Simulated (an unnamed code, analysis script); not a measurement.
**CmSe2: anisotropy, cost against accuracy**

Which way do the moments of CmSe2 point, and how firm is the answer?

Method: PBE, PAW set soft_2, in the unnamed code.

This is a report of a sequence of runs, with most program output left out.

In doubt: an open 5f shell, unless half filled, can sit in one of many states, so energies may not be the lowest and differences between runs may mislead.

**1. The starting structure**

The structure is tetragonal, space group P4/nmm (No. 129). Conventional cell: a = 4.096 Å, b = 4.096 Å, c = 8.369 Å, α = 90.00°, β = 90.00°, γ = 90.00°. Nearest to Cm lie 9 Se at 3.01 to 3.05 Å. Nearest to Se lie 4 Se at 2.90 Å and 4 Cm at 3.05 Å. Se has 5 Cm at 3.01 Å nearest. Farther neighbours and most contacts between anions are not listed.

The cell of this run holds 6 atoms, 2 of them with a starting moment; values «a cell» refer to the cell of the run in question.

**2. Collinear start 1: ferro ++**

The order that a run ends on hangs on its start, so several orders are typed and the lowest is carried on.

File input.yaml:

```yaml
crystal:
  lattice:
    - [4.096, 0.0, 0.0]
    - [0.0, 4.096, 0.0]
    - [0.0, 0.0, 8.369]
  atoms:
    - { symbol: Cm, position: [0.5, 0.0, 0.27], spin: 7.0 }
    - { symbol: Cm, position: [0.0, 0.5, 0.73], spin: 7.0 }
    - { symbol: Se, position: [0.0, 0.0, 0.0] }
    - { symbol: Se, position: [0.5, 0.5, 0.0] }
    - { symbol: Se, position: [0.5, 0.0, 0.63] }
    - { symbol: Se, position: [0.0, 0.5, 0.37] }
magnetization:
  spin_polarized: true
kpoints:
  mp_grid: { grid: [6, 6, 4] }
hamiltonian:
  xc: pbe
scf:
  occupations: { method: fermi_dirac, width: 0.03 }
  max_iter: 120
  convergence: { dr2_threshold: 1.0e-08 }
  lower_state_search: "off"
output:
  write_density: true
  write_potential: true
  elf: true
  volumetric_format: npy
```

Run with:

```
> dft run input.yaml --threads 1 --pin off --max-ram 2048MiB --backend cpu --events-out ev --progress --plain --runs-dir out
```

It took 64 s on 1 thread of Arm Neoverse V2, shared host; peak memory 0.66 GiB.

It ends ferromagnetic, with 6.69 μB on the largest site.

**3. Collinear start 2: antiferro +-**

The density is converged from the given moments; the state reached depends on that start.

input.yaml, the sections that differ from step 2:

```yaml
crystal:
  lattice:
    - [4.096, 0.0, 0.0]
    - [0.0, 4.096, 0.0]
    - [0.0, 0.0, 8.369]
  atoms:
    - { symbol: Cm, position: [0.5, 0.0, 0.27], spin: 7.0 }
    - { symbol: Cm, position: [0.0, 0.5, 0.73], spin: -7.0 }
    - { symbol: Se, position: [0.0, 0.0, 0.0] }
    - { symbol: Se, position: [0.5, 0.5, 0.0] }
    - { symbol: Se, position: [0.5, 0.0, 0.63] }
    - { symbol: Se, position: [0.0, 0.5, 0.37] }
# magnetization, kpoints, hamiltonian, scf: as in step 2
# output: removed
```

Run time: 93 s. Hardware: 1 thread; peak memory 0.65 GiB.

It ends antiferromagnetic, with 6.67 μB on the largest site.

**4. The collinear states**

```tsv
typed order	atoms	final state	energy (meV/atom)	largest moment (μB)
ferro ++	6	ferromagnetic	0.62	6.69
antiferro +-	6	antiferromagnetic	0.00	6.67
```

The session goes on from the lowest state with moments found, typed antiferro +-.

Spin moment in the atom's sphere by atom:

```tsv
atom	spin moment in the atom's sphere (μB)
Cm1	6.67
Cm2	-6.67
Se3	0.00
Se4	0.00
Se5	0.00
Se6	0.00
```

Tables count atoms from 1; parts of the log count from 0.

**5. Denser mesh**

Levels at the Fermi energy are partly filled, so moments and energy differences can hang on the k-mesh, and the state is solved again on a denser one.

input.yaml, the sections that differ from step 3:

```yaml
crystal:
  lattice:
    - [4.096, 0.0, 0.0]
    - [0.0, 4.096, 0.0]
    - [0.0, 0.0, 8.369]
  atoms:
    - { symbol: Cm, position: [0.5, 0.0, 0.27], spin: 6.67 }
    - { symbol: Cm, position: [0.0, 0.5, 0.73], spin: -6.67 }
    - { symbol: Se, position: [0.0, 0.0, 0.0] }
    - { symbol: Se, position: [0.5, 0.5, 0.0] }
    - { symbol: Se, position: [0.5, 0.0, 0.63] }
    - { symbol: Se, position: [0.0, 0.5, 0.37] }
kpoints:
  mp_grid: { grid: [10, 10, 5] }
basis:
  ecutwfc: 420.0
checkpoint:
  read: start
  write: ck
  compress: false
  write_wavefunctions: false
  write_every: 100000
# magnetization, hamiltonian, scf: as in step 3
```

Run with:

```
> dft run input.yaml --threads 4 --pin off --max-ram 8192MiB --backend cpu --events-out ev --progress --plain --runs-dir out
```

It took 28 s on 4 threads; peak memory 1.1 GiB.

Spin moment in the atom's sphere by atom:

```tsv
atom	spin moment in the atom's sphere (μB)
Cm1	6.67
Cm2	-6.67
Se3	0.00
Se4	0.00
Se5	0.00
Se6	0.00
```

The run ends antiferromagnetic, with a net moment of 0 μB a cell.

The folder named start holds the saved collinear state.

**6. Moments along [001], mesh 7×7×4**

Spin–orbit coupling ties the moments to the lattice. One self-consistent run is made for each direction, alike in all else.

input.yaml, the sections that differ from step 5:

```yaml
crystal:
  lattice:
    - [4.096, 0.0, 0.0]
    - [0.0, 4.096, 0.0]
    - [0.0, 0.0, 8.369]
  atoms:
    - { symbol: Cm, position: [0.5, 0.0, 0.27], spin: 6.67, spin_axis: [0.0, 0.0, 1.0] }
    - { symbol: Cm, position: [0.0, 0.5, 0.73], spin: 6.67, spin_axis: [0.0, 0.0, -1.0] }
    - { symbol: Se, position: [0.0, 0.0, 0.0] }
    - { symbol: Se, position: [0.5, 0.5, 0.0] }
    - { symbol: Se, position: [0.5, 0.0, 0.63] }
    - { symbol: Se, position: [0.0, 0.5, 0.37] }
kpoints:
  mp_grid: { grid: [7, 7, 4] }
hamiltonian:
  xc: pbe
  noncollinear_xc: locally_collinear
magnetization:
  noncollinear: true
  spin_orbit: true
output:
  hubbard: { sites: [{ species: Cm, l: f }] }
# scf, basis, checkpoint: as in step 5
```

Run with:

```
> dft run input.yaml --threads 1 --pin off --max-ram 2048MiB --backend cpu --events-out ev --progress --plain --runs-dir out
```

Run time: 6.3 min. Hardware: 1 thread; peak memory 1.4 GiB.

It ends antiferromagnetic, with 6.36 μB on the largest site. The orbital moment of Cm no. 1 has a size of 0.22 μB.

Orbital moment of the d or f shell by atom:

```tsv
atom	x (μB)	y (μB)	z (μB)	size
Cm1	0.000	0.000	0.225	0.225
Cm2	0.000	0.000	-0.225	0.225
```

**7. Moments along [100], mesh 7×7×4**

Changes to input.yaml since step 6:

```diff
@@ -6,4 +6,4 @@
   atoms:
-    - { symbol: Cm, position: [0.5, 0.0, 0.27], spin: 6.67, spin_axis: [0.0, 0.0, 1.0] }
-    - { symbol: Cm, position: [0.0, 0.5, 0.73], spin: 6.67, spin_axis: [0.0, 0.0, -1.0] }
+    - { symbol: Cm, position: [0.5, 0.0, 0.27], spin: 6.67, spin_axis: [1.0, 0.0, 0.0] }
+    - { symbol: Cm, position: [0.0, 0.5, 0.73], spin: 6.67, spin_axis: [-1.0, 0.0, 0.0] }
     - { symbol: Se, position: [0.0, 0.0, 0.0] }
```

The job ended after 15 min (1 thread; peak memory 1.9 GiB).

It ends antiferromagnetic, with 6.36 μB on the largest site. The orbital moment of Cm no. 1 has a size of 0.25 μB.

Between step 6 and this run (direction [100]) the value for the largest orbital moment of the d or f shell moves from 0.225 μB to 0.249 μB (+11 %).

**8. Moments along [110], mesh 7×7×4**

Changes to input.yaml since step 7:

```diff
@@ -6,4 +6,4 @@
   atoms:
-    - { symbol: Cm, position: [0.5, 0.0, 0.27], spin: 6.67, spin_axis: [1.0, 0.0, 0.0] }
-    - { symbol: Cm, position: [0.0, 0.5, 0.73], spin: 6.67, spin_axis: [-1.0, 0.0, 0.0] }
+    - { symbol: Cm, position: [0.5, 0.0, 0.27], spin: 6.67, spin_axis: [0.707107, 0.707107, 0.0] }
+    - { symbol: Cm, position: [0.0, 0.5, 0.73], spin: 6.67, spin_axis: [-0.707107, -0.707107, 0.0] }
     - { symbol: Se, position: [0.0, 0.0, 0.0] }
```

The job ended after 15 min (1 thread; peak memory 1.9 GiB).

It ends antiferromagnetic, with 6.36 μB on the largest site. The orbital moment of Cm no. 1 has a size of 0.25 μB.

For the largest orbital moment of the d or f shell, step 6 gave 0.225 μB; this run, with direction [110], gives 0.249 μB (+11 %).

**9. Moments 45 degrees from [001], mesh 7×7×4**

Changes to input.yaml since step 8:

```diff
@@ -6,4 +6,4 @@
   atoms:
-    - { symbol: Cm, position: [0.5, 0.0, 0.27], spin: 6.67, spin_axis: [0.707107, 0.707107, 0.0] }
-    - { symbol: Cm, position: [0.0, 0.5, 0.73], spin: 6.67, spin_axis: [-0.707107, -0.707107, 0.0] }
+    - { symbol: Cm, position: [0.5, 0.0, 0.27], spin: 6.67, spin_axis: [0.707107, 0.0, 0.707107] }
+    - { symbol: Cm, position: [0.0, 0.5, 0.73], spin: 6.67, spin_axis: [-0.707107, 0.0, -0.707107] }
     - { symbol: Se, position: [0.0, 0.0, 0.0] }
```

Elapsed: 40 min, on 1 thread; peak memory 1.8 GiB.

The run was cut off at the time left to it in the session, and no result is taken from it.

**10. Moments along [001], mesh 10×10×5**

The anisotropy is a small difference of large sums over k, so the mesh is changed to 10×10×5.

input.yaml, the sections that differ from step 9:

```yaml
crystal:
  lattice:
    - [4.096, 0.0, 0.0]
    - [0.0, 4.096, 0.0]
    - [0.0, 0.0, 8.369]
  atoms:
    - { symbol: Cm, position: [0.5, 0.0, 0.27], spin: 6.67, spin_axis: [0.0, 0.0, 1.0] }
    - { symbol: Cm, position: [0.0, 0.5, 0.73], spin: 6.67, spin_axis: [0.0, 0.0, -1.0] }
    - { symbol: Se, position: [0.0, 0.0, 0.0] }
    - { symbol: Se, position: [0.5, 0.5, 0.0] }
    - { symbol: Se, position: [0.5, 0.0, 0.63] }
    - { symbol: Se, position: [0.0, 0.5, 0.37] }
kpoints:
  mp_grid: { grid: [10, 10, 5] }
# hamiltonian, scf, basis, magnetization, output, checkpoint: as in step 9
```

The job ended after 15 min (1 thread; peak memory 1.7 GiB).

It ends antiferromagnetic, with 6.36 μB on the largest site. The orbital moment of Cm no. 1 has a size of 0.22 μB.

**11. Moments 45 degrees from [001], mesh 10×10×5**

Changes to input.yaml since step 10:

```diff
@@ -6,4 +6,4 @@
   atoms:
-    - { symbol: Cm, position: [0.5, 0.0, 0.27], spin: 6.67, spin_axis: [0.0, 0.0, 1.0] }
-    - { symbol: Cm, position: [0.0, 0.5, 0.73], spin: 6.67, spin_axis: [0.0, 0.0, -1.0] }
+    - { symbol: Cm, position: [0.5, 0.0, 0.27], spin: 6.67, spin_axis: [0.707107, 0.0, 0.707107] }
+    - { symbol: Cm, position: [0.0, 0.5, 0.73], spin: 6.67, spin_axis: [-0.707107, 0.0, -0.707107] }
     - { symbol: Se, position: [0.0, 0.0, 0.0] }
```

Run with:

```
> dft run input.yaml --threads 2 --pin off --max-ram 4096MiB --backend cpu --events-out ev --progress --plain --runs-dir out
```

It took 16 min on 2 threads; peak memory 3.6 GiB.

The run was cut off at the time left to it in the session, and no result is taken from it.

The spin–orbit runs not shown (2) differ from those above in the direction alone.

**12. Side runs that gave no result**

| changed | outcome |
| --- | --- |
| none (memory cap of the command) | refused or stopped by the program |

**13. Spin and orbital moments**

Atoms are numbered from 1 in the order of the input (the log counts from 0); those that repeat these sizes, with either sign, are left out. Spin and orbital moments of the d and f shells:

```tsv
method	basis	mesh	direction	atom	shell spin along it (μB)	orbital moment along it (μB)
self-consistent	PAW	7x7x4	[001]	Cm no. 1	6.413	0.2249
self-consistent	PAW	7x7x4	[100]	Cm no. 1	6.413	0.2491
self-consistent	PAW	7x7x4	[110]	Cm no. 1	6.413	0.2493
self-consistent	PAW	10x10x5	[001]	Cm no. 1	6.414	0.2218
self-consistent	PAW	10x10x5	[100]	Cm no. 1	6.413	0.244
self-consistent	PAW	10x10x5	[110]	Cm no. 1	6.413	0.2459
```

**14. What came out**

```yaml
shell_spin_of_cm_no_1_moments_001: 6.41 μB
orbital_moment_of_cm_no_1_along_its_axis_moments_001: 0.222 μB
```

In words: On Cm no. 1 the orbital moment is parallel to the spin and runs from 0.22 to 0.25 μB over directions and meshes. Energy differences between runs with 5f moments are listed as in doubt for this program, so their energies are not subtracted and no easy axis is named. The runs on the finest mesh spread over 6.1 meV a cell. Without a U, semilocal functionals delocalise the d or f electrons of such compounds, which shrinks moments, overestimates superexchange, narrows or closes the gap and can change the order. Only this order was carried on, and the real compound can order otherwise. Energies are free energies at a smearing of 0.03 eV, and with partly filled levels differences shift, at times strongly, as the smearing goes to zero. In doubt: the program's search for lower states was switched off, so a lower magnetic state than those reached may exist.

[Logs and program files are shortened in this print: banners, set-up blocks, solver, clock and traceback lines can be left out without a mark of their own.]

[Logs are printed without paths, hosts, clocks, repeated set-up lines and the standing remarks that a program may print on its own settings, such as how far it seeks lower states.]

[Hosts, paths, dates, database ids (printed as entryN), source tags and the programs' standing remarks are cut or masked in the printed files.]
